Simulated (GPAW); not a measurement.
# A GW chain in GPAW: BaF2 (Frankdicksonite), part 2 of 2

Wanted: ground state, empty states, screening and self-energy for BaF2 (Frankdicksonite).

GPAW 26.7.0; PBE and many-body steps on it, plane waves. Known limits of the many-body steps: not at the basis limit; no spin-orbit coupling.

So far. Step 3 (Bands along the symmetry lines): The gap is 6.779 eV, −0.018 eV from the run before at this level. Step 4 (Empty states on the mesh, 4×4×4 mesh, 258 bands): On this mesh the gap is 6.783 eV.

**5. Screening and self-energy, 4×4×4 mesh, 248 bands, screening to 150 eV**

G0W0 replaces the xc potential by the self-energy, built once from these orbitals. Only a window of levels is corrected, while the sums run over the empty bands that the input names.

This step: G0W0 on PBE, plane waves, PAW.

run.py

```python
import json
import numpy as np
from gpaw.mpi import world
from gpaw.response.g0w0 import G0W0

gw = G0W0('full.gpw',
    filename='gw',
    kpts=[0, 4],
    bands=(10, 14),
    ecut=150,
    nbands=248,
    integrate_gamma='WS',
    ppa=True)
gw.calculate()
res = {mode: {k: v for k, v in r.items() if k != 'sigma_eskwn'}
       for mode, r in gw.all_results.items()}

if world.rank == 0:
    with open('result.json', 'w') as f:
        json.dump(res, f, default=lambda x: x.tolist())
```

On the command line:

```
$ mpirun -n 4 gpaw python run.py
```

Numbers of over 12 decimals in the logs are rounded to 6 here.

Output:

```text
Using integrator: PointIntegrator
FrequencyGridDescriptor(from 0.000+0.000j to 0.000+27.211j eV, 2 points)
Nonperiodic BCs:  [False False False]
Using integrator: PointIntegrator
FrequencyGridDescriptor(from 0.000+0.000j to 0.000+27.211j eV, 2 points)
Nonperiodic BCs:  [False False False]
  ___  _ _ _
 |   || | | |
 | | || | | |
 |__ ||_____|
 |___|

BZ k-points: Symmetries present (total): 48

  [... matrices ...]
64 k-points: 4 x 4 x 4 Monkhorst-Pack grid + [1/8,1/8,1/8]
8 k-points in the irreducible part of the Brillouin zone
       k-points in crystal coordinates                weights
   0:     0.00000000    0.00000000    0.00000000          1/64
   1:     0.25000000    0.25000000    0.00000000          6/64
   2:     0.25000000    0.25000000    0.25000000          8/64
   3:     0.50000000    0.25000000   -0.25000000          6/64
   4:     0.50000000    0.25000000    0.25000000         12/64
   5:     0.50000000    0.50000000    0.00000000          3/64
   6:     0.50000000    0.50000000    0.25000000         24/64
   7:     0.50000000    0.50000000    0.50000000          4/64

Distributing spins, k-points and bands (1 x 2 x 4) over 4 processes
Number of blocks: 1

Quasi particle states:
k-points (IBZ indices): [0, 4]
Band range: (10, 14)
  [... matrices ...]
Computational parameters:
Plane wave cut-off: 150 eV
Number of bands: 248
Coulomb cutoff: None
Broadening: 0.1 eV

fxc modes: GW
Kernel: RPA
Using Godby-Needs plasmon-pole approximation:
  Fitting energy: i*E0, E0 = 1.000 Hartree
Summing all q:

Calculating screened Coulomb potential
No Coulomb truncation
FrequencyGridDescriptor(from 0.000+0.000j to 0.000+27.211j eV, 2 points)
Removing empty qpoint cache files...

Calculating chi0 body with:
    Ground state adapter containing:
    Number of spins: 1
    Number of kpoints: 64
    Number of irreducible kpoints: 8
    Number of completely occupied states: 12
    Number of partially occupied states: 12
    Occupied states memory: 2.861023 M / cpu

    Linear response parametrization:
    q_c: [0.0, 0.0, 0.0]
    Number of frequency points: 2
    Planewave cutoff: 150.0
    Number of bands: 248
    Number of planewaves: 259
    Broadening (eta): 1e-06
    comm.size: 4
    kncomm.size: 4
    blockcomm.size: 1

    Memory estimate of potentially large arrays:
        chi0_wGG: 2.047150 M / cpu
Integrating chi0 body.

Symmetries of q_c:
    Direct symmetries (Uq -> q): 48
    Indirect symmetries (TUq -> q): 0
In total 48 allowed symmetries.

  [... matrices ...]
8 groups of equivalent kpoints. 87.5% reduction.

Integral kind: response function
Integrating chi0 head and wings.

Symmetries of q_c:
    Direct symmetries (Uq -> q): 48
    Indirect symmetries (TUq -> q): 0
In total 48 allowed symmetries.

  [... matrices ...]
8 groups of equivalent kpoints. 87.5% reduction.

Integral kind: response function wings

Calculating chi0 body with:
    Ground state adapter containing:
    Number of spins: 1
    Number of kpoints: 64
    Number of irreducible kpoints: 8
    Number of completely occupied states: 12
    Number of partially occupied states: 12
    Occupied states memory: 2.861023 M / cpu

    Linear response parametrization:
[... the further q-points ...]

Results:
f:      Occupation numbers
eps:     KS-eigenvalues [eV]
vxc:     KS vxc [eV]
exx:     Exact exchange [eV]
sigma:   Self-energies [eV]
dsigma:  Self-energy derivatives
Z:       Renormalization factors
qp:      QP-energies [eV]

k-point 0 (0): (0.000, 0.000, 0.000)                GW
band       f     eps     vxc     exx   sigma  dsigma       Z      qp
                                                                   GW
  10   1.000   1.765 -23.265 -30.716   5.004  -0.262   0.793  -0.174
  11   1.000   1.765 -23.265 -30.716   5.004  -0.262   0.793  -0.174
  12   0.000   8.630  -8.654  -4.777  -3.066  -0.122   0.891   9.353
  13   0.000  11.054 -11.564  -6.287  -3.516  -0.139   0.878  12.599

k-point 1 (4): (0.500, 0.250, 0.250)                GW
band       f     eps     vxc     exx   sigma  dsigma       Z      qp
                                                                   GW
  10   1.000   1.521 -22.599 -29.894   4.789  -0.257   0.796  -0.472
  11   1.000   1.847 -23.589 -30.969   4.972  -0.261   0.793  -0.062
  12   0.000  10.046  -9.883  -5.646  -3.053  -0.133   0.882  11.091
  13   0.000  11.043 -12.045  -6.929  -3.347  -0.144   0.874  12.591
```

Elapsed: 2.6 min, on 4 MPI ranks of Arm Neoverse N1, shared host; peak memory 1.5 GiB; 10 min of CPU time.

Numbers from this step:

| Item | Value |
| --- | --- |
| G0W0 gap on the points computed | 9.415 eV |
| least direct G0W0 gap on the computed points | 9.527 eV |
| Z at the valence top | 0.7931 |
| Z at the conduction bottom | 0.8912 |
| starting gap on the mesh | 6.783 eV |
| k of the valence top | 0.5, 0.25, 0.25 |
| k of the conduction bottom | 0, 0, 0 |

The gap on the mesh goes from 6.78 eV to 9.41 eV, a correction of +2.63 eV.

Limits: finite bands, cutoff and mesh; no spin-orbit coupling. v1 is the top filled band, c1 the lowest empty one. Levels before and after the correction, in eV, zero at the valence-band top of each column:

```
           conduction bottom  valence top
Kohn-Sham               6.78         0.00
     G0W0               9.41         0.00
```

```
                        level  energy (eV)
Kohn-Sham             Γ v2-v1       -0.082
Kohn-Sham                Γ c1        6.783
Kohn-Sham                Γ c2        9.207
Kohn-Sham  (0.5 0.25 0.25) v2       -0.326
Kohn-Sham  (0.5 0.25 0.25) v1        0.000
Kohn-Sham  (0.5 0.25 0.25) c1        8.199
Kohn-Sham  (0.5 0.25 0.25) c2        9.196
     G0W0             Γ v2-v1       -0.112
     G0W0                Γ c1        9.415
     G0W0                Γ c2       12.662
     G0W0  (0.5 0.25 0.25) v2       -0.410
     G0W0  (0.5 0.25 0.25) v1        0.000
     G0W0  (0.5 0.25 0.25) c1       11.153
     G0W0  (0.5 0.25 0.25) c2       12.653
```

**6. Where the time went**

Times are wall times on 4 MPI ranks of Arm Neoverse N1, shared host, good to a factor of about two.

```
                          step     time  share  memory (GiB)
                  ground state     11 s    5 %          0.66
bands along the symmetry lines     18 s    8 %          0.74
      empty states on the mesh     35 s   16 %           1.9
     screening and self-energy  2.6 min   71 %           1.5
```

**7. Outcome**

- PBE gap: 6.78 eV, indirect
- G0W0 gap on the mesh: 9.41 eV
- GW settings: 4×4×4 mesh, 248 bands, screening to 150 eV, Godby-Needs plasmon pole
- known limits: not at the basis limit; no spin-orbit coupling

In words: G0W0 moves the gap on the mesh from 6.78 eV to 9.41 eV (+2.63 eV), with Z of 0.79 and 0.89 at the edges. Only 2 of the mesh's irreducible points were corrected, so a valley elsewhere could overtake. The dearest step here is «screening and self-energy». Bands and cutoff are finite, so the gap is not at the basis limit. The miss can reach some tenths of an eV and take either sign; the mesh is an error of its own. These stock PAW sets were not made for GW. In the G0W0 run levels were corrected at 2 k points alone, so a gap called «on the mesh» is the least over those, and an edge elsewhere would be missed. The many-body steps are scalar-relativistic: spin-orbit coupling is not in them.

[Paths, hosts, dates, memory and timing lines, banners, echoed tables and standing remarks are left out of the program output.]

[Logs are printed without paths, hosts, clocks, repeated set-up lines and the standing remarks that a program may print on its own settings, such as how far it seeks lower states.]

[Runs of the session that timed out or met a known fault of the program may be left out.]

[Hosts, paths, dates, database ids (printed as entryN), source tags and the programs' standing remarks are cut or masked in the printed files.]
